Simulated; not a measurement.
# One crystal, many levels of theory: SiO2 (Ima2), part 2 of 2

Wanted: a ladder of band gaps for SiO2 (Ima2), from density functionals to G0W0.

Density functionals, hybrids and G0W0, plane waves, PAW. Known limits of the many-body steps: finite bands, screening cutoff and k mesh; no spin-orbit coupling in G0W0.

So far. Step 4 (HSE06 on the 4×4×4 mesh): Over mesh and listed points the gap is 7.490 eV, from k = (0.000, -0.500, 0.500) to k = Γ. The least direct gap found is 7.782 eV, at k = Γ. HSE06 against LDA: 7.490 − 5.628 = +1.862 eV. The runs also differ in mesh (6×6×6 and 4×4×4), so how much of this comes from the functional alone is not known. Step 5 (PBE0 on the 4×4×4 mesh): Over mesh and listed points the gap is 8.256 eV, from k = (0.000, -0.500, 0.500) to k = Γ. The least direct gap found is 8.550 eV, at k = Γ.

In doubt: masses and optical values from hybrid runs of this build are listed as unsure (steps 7, 8), which bears on the screening that GW takes from such a start.

### Step 6. G0W0@LDA, 4×4×4 mesh, 1014 empty bands, screening to 170 eV, PAW set soft_1 files

G0W0 replaces the xc potential by a self-energy built once from the orbitals of the start. Levels are corrected in the window of bands that the input names, at points of the mesh.

This step: G0W0 on LDA, plane waves, PAW; PAW set soft_1.

Input file input.yaml:

```yaml
crystal:
  lattice:
    - [-5.1085, 3.97895, 2.47825]
    - [5.1085, -3.97895, 2.47825]
    - [5.1085, 3.97895, -2.47825]
  atoms:
    - { symbol: Si, position: [0.8566, 0.60183, 0.45843] }
    - { symbol: Si, position: [0.1434, 0.39817, 0.54157] }
    - { symbol: Si, position: [0.8566, 0.89817, 0.75477] }
    - { symbol: Si, position: [0.1434, 0.10183, 0.24523] }
    - { symbol: O, position: [0.87536, 0.7641, 0.26992] }
    - { symbol: O, position: [0.49418, 0.60544, 0.73008] }
    - { symbol: O, position: [0.87536, 0.10544, 0.61126] }
    - { symbol: O, position: [0.49418, 0.2641, 0.38874] }
    - { symbol: O, position: [0.9661, 0.79157, 0.67453] }
    - { symbol: O, position: [0.11704, 0.29157, 0.32547] }
    - { symbol: O, position: [0.09431, 0.59431, 0.5] }
    - { symbol: O, position: [0.09431, 0.09431, 0.0] }
kpoints:
  mp_grid: { grid: [4, 4, 4] }
hamiltonian:
  xc: lda
  pseudopotentials: { kind: paw, paw: { folder: soft_1 }, xc_functional: pbe }
scf:
  occupations: { method: fixed }
gw:
  n_empty_bands: 1014
  ecut_chi: 170.0
  qp_bands: [v4, c4]
  qp_kpoints: band_edges
  screening: { model: contour_deformation }
```

Launch:

```console
$ dft run input.yaml --threads 3 --pin off --max-ram 92160MiB --backend cuda --events-out ev --progress --plain --runs-dir out --devices 1 --max-vram 13GiB
```

Numbers of over 12 decimals in the logs are rounded to 6 here.

The log of the run:

```text
GPUs: using 1 of 1 available (devices: 1).
[...]
GPU FFT provider: cuFFT
GPU libraries: cuBLAS 13.8.2, cuFFT 12.4.0, cuSOLVER 12.3.4
Crystal: 12 atoms, lattice volume = 201.496 Å³
Basis set: ecut = 420 eV, 3965 PW (Γ)
Bands: 44, of which v1, the nominal top of the filled ones, is band 32 counted from 1 (31 counted from 0)
Symmetry: 4 space group operations
[...]
k-points: 18 of 64 (time reversal used)
[...]
0    36      8.7502    -8.7380    -3.9135   -14.7399  0.8501    10.8695    10.8385  root
[...]
17    33      7.0862    -7.9279    -3.4118   -13.1166  0.8615     8.8821     8.8631  root
    17    34      7.1689    -7.0701    -3.2070   -11.9223  0.8654     8.8299     8.8141  root
    17    35      7.8616    -4.7100    -2.6857    -8.6928  0.8823     9.1681     9.1587  root
    17    36      8.0395    -7.7468    -3.4073   -12.9888  0.8588     9.8957     9.8742  root
[key lines of the parts left out:]
SCF converged after 10 iterations
Free energy (F): -6890.542976 eV
Fermi energy:    -0.399585 eV
```

Elapsed: 4.2 min, on 1 × NVIDIA H100 80GB HBM3 (shared by 6 runs) with 3 threads of AMD EPYC 7R13 (Zen 3), shared host; peak memory 5.3 GiB.

Numbers from this step:

- bands summed: 1046
- RPA ε∞ on this mesh (eigenvalues): 1.965, 2.025, 2.060
- plane waves in the screening matrix: 1007
- G0W0 gap over the corrected points: 8.927 eV
- k of the valence top: 0, -0.5, -0.5
- k of the conduction bottom: 0, 0, 0
- starting gap on the mesh: 5.628 eV
- Z at the valence top: 0.8031
- Z at the conduction bottom: 0.8776
- least direct G0W0 gap over the corrected points: 9.248 eV

Over all 18 irreducible mesh points the G0W0 gap is 8.927 eV, from k = (0.000, -0.500, -0.500) to k = Γ. The LDA gap of this run on the mesh is 5.628 eV. The two states that bound the G0W0 gap lie that far apart at the start, so the correction of the gap is 8.927 − 5.628 = +3.299 eV.

### Step 7. G0W0@HSE06, 4×4×4 mesh, 471 empty bands, screening to 102 eV, PAW set soft_1 files

This step: G0W0 on HSE06, plane waves, PAW; PAW set soft_1.

Edit input.yaml of step 6 so:

```diff
@@ -21,4 +21,4 @@
 hamiltonian:
-  xc: lda
-  pseudopotentials: { kind: paw, paw: { folder: soft_1 }, xc_functional: pbe }
+  xc: hse06
+  pseudopotentials: { kind: paw, paw: { folder: soft_1 } }
 scf:
@@ -26,4 +26,4 @@
 gw:
-  n_empty_bands: 1014
-  ecut_chi: 170.0
+  n_empty_bands: 471
+  ecut_chi: 102
   qp_bands: [v4, c4]
```

The log of the run:

```text
GPUs: using 1 of 1 available (devices: 1).
[...]
GPU FFT provider: cuFFT
GPU libraries: cuBLAS 13.8.2, cuFFT 12.4.0, cuSOLVER 12.3.4
Crystal: 12 atoms, lattice volume = 201.496 Å³
Basis set: ecut = 420 eV, 3965 PW (Γ)
Bands: 44, of which v1, the nominal top of the filled ones, is band 32 counted from 1 (31 counted from 0)
Symmetry: 4 space group operations
[...]
k-points: 18 of 64 (time reversal used)
[...]
0    35      9.7470    -4.3778    -2.7676    -8.1871  0.8957    10.7931    10.7886  root
     0    36      9.9151    -7.2761    -3.1093   -11.8182  0.8848    11.3571    11.3479  root
[...]
17    33      8.0197    -4.1021    -2.2311    -7.1919  0.9094     8.8810     8.8784  root
    17    34      8.1351    -6.9434    -2.8833   -11.0693  0.8915     9.3840     9.3778  root
    17    35      8.7148    -6.1720    -2.7659   -10.1230  0.8933     9.9056     9.8999  root
    17    36      9.0886    -6.4223    -2.7801   -10.4358  0.8915    10.3283    10.3220  root
[key lines of the parts left out:]
Free energy (F): -7097.551498 eV
Fermi energy:    -1.402885 eV
```

Run time: 2.9 min. Hardware: 1 × NVIDIA H100 80GB HBM3 (shared by 6 runs) with 3 threads; peak memory 3 GiB; 3.7 min of CPU time.

This step gave:

| Item | Value |
| --- | --- |
| bands summed | 503 |
| RPA ε∞ on this mesh (eigenvalues) | 1.786, 1.826, 1.851 |
| plane waves in the screening matrix | 483 |
| G0W0 gap over the corrected points | 9.373 eV |
| k of the valence top | 0, -0.5, -0.5 |
| k of the conduction bottom | 0, 0, 0 |
| starting gap on the mesh | 7.490 eV |
| Z at the valence top | 0.8388 |
| Z at the conduction bottom | 0.9056 |
| least direct G0W0 gap over the corrected points | 9.715 eV |

Over all 18 irreducible mesh points the G0W0 gap is 9.373 eV, from k = (0.000, -0.500, -0.500) to k = Γ. The HSE06 gap of this run on the mesh is 7.490 eV. The two states that bound the G0W0 gap lie that far apart at the start, so the correction of the gap is 9.373 − 7.490 = +1.883 eV. G0W0@HSE06 against G0W0@LDA with 503 bands (a further run, in the table below): 9.373 − 8.716 = +0.657 eV, with the same mesh, files and cutoffs, and both edges at the same k points.

### Step 8. G0W0@PBE0, 4×4×4 mesh, 471 empty bands, screening to 102 eV, PAW set soft_1 files

This step: G0W0 on PBE0, plane waves, PAW; PAW set soft_1.

Edit input.yaml of step 7 so:

```diff
@@ -21,3 +21,3 @@
 hamiltonian:
-  xc: hse06
+  xc: pbe0
   pseudopotentials: { kind: paw, paw: { folder: soft_1 } }
```

The log of the run:

```text
GPUs: using 1 of 1 available (devices: 1).
[...]
GPU FFT provider: cuFFT
GPU libraries: cuBLAS 13.8.2, cuFFT 12.4.0, cuSOLVER 12.3.4
Crystal: 12 atoms, lattice volume = 201.496 Å³
Basis set: ecut = 420 eV, 3965 PW (Γ)
Bands: 44, of which v1, the nominal top of the filled ones, is band 32 counted from 1 (31 counted from 0)
Symmetry: 4 space group operations
[...]
k-points: 18 of 64 (time reversal used)
[...]
0    35     10.1147    -4.3583    -2.6749    -7.7912  0.9013    10.8749    10.8728  root
     0    36     10.2968    -7.2448    -3.0030   -11.3952  0.8908    11.4495    11.4443  root
[...]
17    33      8.3810    -4.0511    -2.1477    -6.7628  0.9147     8.9460     8.9450  root
    17    34      8.5105    -6.9290    -2.7911   -10.6775  0.8970     9.4711     9.4678  root
    17    35      9.0825    -6.1814    -2.6814    -9.7692  0.8987     9.9919     9.9889  root
    17    36      9.4652    -6.3886    -2.6841   -10.0160  0.8973    10.4117    10.4084  root
[key lines of the parts left out:]
Free energy (F): -7098.955456 eV
Fermi energy:    -1.808754 eV
```

Wall time 2.1 min (1 × NVIDIA H100 80GB HBM3 (shared by 6 runs) with 3 threads); peak memory 3 GiB; 2.8 min of CPU time.

This step gave:

```yaml
bands_summed: 503
rpa_eps_infinity_on_this_mesh_eigenvalues: 1.751, 1.788, 1.812
plane_waves_in_the_screening_matrix: 483
g0w0_gap_over_the_corrected_points: 9.571 eV
k_of_the_valence_top: 0, -0.5, -0.5
k_of_the_conduction_bottom: 0, 0, 0
starting_gap_on_the_mesh: 8.256 eV
z_at_the_valence_top: 0.8461
z_at_the_conduction_bottom: 0.9105
least_direct_g0w0_gap_over_the_corrected_points: 9.916 eV
```

Over all 18 irreducible mesh points the G0W0 gap is 9.571 eV, from k = (0.000, -0.500, -0.500) to k = Γ. The PBE0 gap of this run on the mesh is 8.256 eV. The two states that bound the G0W0 gap lie that far apart at the start, so the correction of the gap is 9.571 − 8.256 = +1.315 eV. G0W0@PBE0 against G0W0@HSE06 with 503 bands: 9.571 − 9.373 = +0.198 eV, with the same mesh, files and cutoffs, and both edges at the same k points.

### Step 9. The ladder

Each gap is the least one over the points named; times are wall times on shared hosts, not benchmarks. A G0W0 time includes the run's own self-consistent start. Runs with listed points see these and the mesh alone, so an edge that moves elsewhere is missed. Rows marked * are further runs, not shown as steps, whose inputs differ from the G0W0 step on the same start in the columns given; solver thresholds can differ too. Symmetry makes (0.000, -0.500, 0.500) and (0.000, -0.500, -0.500) one point.

```tsv
level	mesh	files, cutoff	bands summed, screening	points	gap (eV)	valence top	conduction bottom	least direct gap (eV)	time
LDA	6×6×6	soft_1 PAW, 420 eV	-	mesh and path	5.628	(0.000, -0.500, 0.500)	Γ	5.912	18 s
r2SCAN	6×6×6	soft_1 PAW, 500 eV	-	mesh and listed points	6.474	(0.000, -0.500, 0.500)	Γ	6.754	17 s
HSE06	4×4×4	soft_1 PAW, 420 eV	-	mesh and listed points	7.490	(0.000, -0.500, 0.500)	Γ	7.782	70 s
PBE0	4×4×4	soft_1 PAW, 420 eV	-	mesh and listed points	8.256	(0.000, -0.500, 0.500)	Γ	8.550	49 s
G0W0@LDA*	4×4×4	soft_1 PAW, 420 eV	198, 51 eV	all 18 irreducible mesh points	8.601	(0.000, -0.500, -0.500)	Γ	8.937	41 s
G0W0@LDA*	4×4×4	soft_1 PAW, 420 eV	503, 102 eV	all 18 irreducible mesh points	8.716	(0.000, -0.500, -0.500)	Γ	9.048	66 s
G0W0@LDA	4×4×4	soft_1 PAW, 420 eV	1046, 170 eV	all 18 irreducible mesh points	8.927	(0.000, -0.500, -0.500)	Γ	9.248	4.2 min
G0W0@LDA*	2×2×2	soft_1 PAW, 420 eV	503, 102 eV	all 5 irreducible mesh points	8.754	(0.000, -0.500, -0.500)	Γ	9.088	18 s
G0W0@HSE06	4×4×4	soft_1 PAW, 420 eV	503, 102 eV	all 18 irreducible mesh points	9.373	(0.000, -0.500, -0.500)	Γ	9.715	2.9 min
G0W0@PBE0	4×4×4	soft_1 PAW, 420 eV	503, 102 eV	all 18 irreducible mesh points	9.571	(0.000, -0.500, -0.500)	Γ	9.916	2.1 min
```

### Step 10. Summary of results

```json
{
 "LDA, over mesh and path": "5.628 eV",
 "r2SCAN, over mesh and listed points": "6.474 eV",
 "HSE06, over mesh and listed points": "7.490 eV",
 "PBE0, over mesh and listed points": "8.256 eV",
 "G0W0@LDA (1046 bands, 4×4×4), over all 18 irreducible mesh points": "8.927 eV",
 "G0W0@HSE06, over all 18 irreducible mesh points": "9.373 eV",
 "G0W0@PBE0, over all 18 irreducible mesh points": "9.571 eV",
 "known limits": "finite bands, screening cutoff and k mesh; no spin-orbit coupling in G0W0"
}
```

**Reading.** The rows run from 5.628 eV (LDA) to 9.571 eV (G0W0@PBE0). They differ in mesh, plane-wave cutoff, bands and screening cutoff of G0W0 and the points over which the gap was sought as well as in level, so only pairs that share these are like for like. PBE0 against HSE06: 8.256 − 7.490 = +0.766 eV, with the same mesh, files and cutoff, and both edges at the same k points. G0W0@HSE06 against G0W0@LDA with 503 bands: 9.373 − 8.716 = +0.657 eV, with the same mesh, files and cutoffs, and both edges at the same k points. G0W0@PBE0 against G0W0@HSE06 with 503 bands: 9.571 − 9.373 = +0.198 eV, with the same mesh, files and cutoffs, and both edges at the same k points. G0W0@LDA (1046 bands, 4×4×4) moves the gap of its own start on the mesh by 8.927 − 5.628 = +3.299 eV, between the same two levels. Both edges that LDA shows over mesh and path lie at k points where levels were corrected. Levels at other points were not corrected, so a lower G0W0 gap elsewhere in the zone is not ruled out. G0W0@HSE06 moves the gap of its own start on the mesh by 9.373 − 7.490 = +1.883 eV, between the same two levels. Both edges that HSE06 shows over mesh and listed points lie at k points where levels were corrected. Levels at other points were not corrected, so a lower G0W0 gap elsewhere in the zone is not ruled out. G0W0@PBE0 moves the gap of its own start on the mesh by 9.571 − 8.256 = +1.315 eV, between the same two levels. Both edges that PBE0 shows over mesh and listed points lie at k points where levels were corrected. Levels at other points were not corrected, so a lower G0W0 gap elsewhere in the zone is not ruled out. For G0W0@LDA: from 198 bands and 51 eV to 1046 bands and 170 eV the gap moves by 8.927 − 8.601 = +0.326 eV (rung by rung 8.601, 8.716, 8.927 eV); bands and screening cutoff rise together, so their parts are not told apart. A line in one over the bands through the two highest rungs gives 8.927 + (8.927 − 8.716) × 503 / (1046 − 503) = 9.122 eV, and through the pair below 8.716 + (8.716 − 8.601) × 198 / (503 − 198) = 8.791 eV. The two differ by 0.331 eV, not under the 0.030 eV asked, so the law does not hold well over these rungs and the limit is not known. The other G0W0 rows are shown at one basis each (503 bands), so their distance from the limit is not known here. With the 2×2×2 mesh in place of the 4×4×4 mesh and all else as in the G0W0@LDA row with 503 bands, the gap differs by 8.754 − 8.716 = +0.038 eV, and that of the start by 5.627 − 5.628 = −0.001 eV. The G0W0 runs are scalar-relativistic. G0W0@LDA runs of this series with other atomic data on the same mesh, not shown as steps, give 8.735 eV (hard PAW, 930 eV, 503 bands, screening to 102 eV; the table's row with the same empty bands and screening cutoff has 8.716 eV); where bands and cutoffs differ too, the part of the files is not isolated.

[Paths, hosts, dates, memory and timing lines, banners, echoed tables and standing remarks are left out of the program output.]

[Logs are printed without paths, hosts, clocks, repeated set-up lines and the standing remarks that a program may print on its own settings, such as how far it seeks lower states.]

[Runs of the session that timed out or met a known fault of the program may be left out.]

[Cells called generated may have been cut or substituted from an entry of the Crystallography Open Database or the Materials Project.]

[Hosts, paths, dates, database ids (printed as entryN), source tags and the programs' standing remarks are cut or masked in the printed files.]

[Where an RPA ε∞ is given, it is that of the G0W0 mesh and is not shown converged in it. Names of k-points follow the symmetry that the program found, which can be lower than the space group named. Band edges on a path are those of the sampled points; other points can move an edge, and change direct to indirect where valleys lie close.]

[Hybrid gaps are those of their k-mesh and are not shown converged in it.]
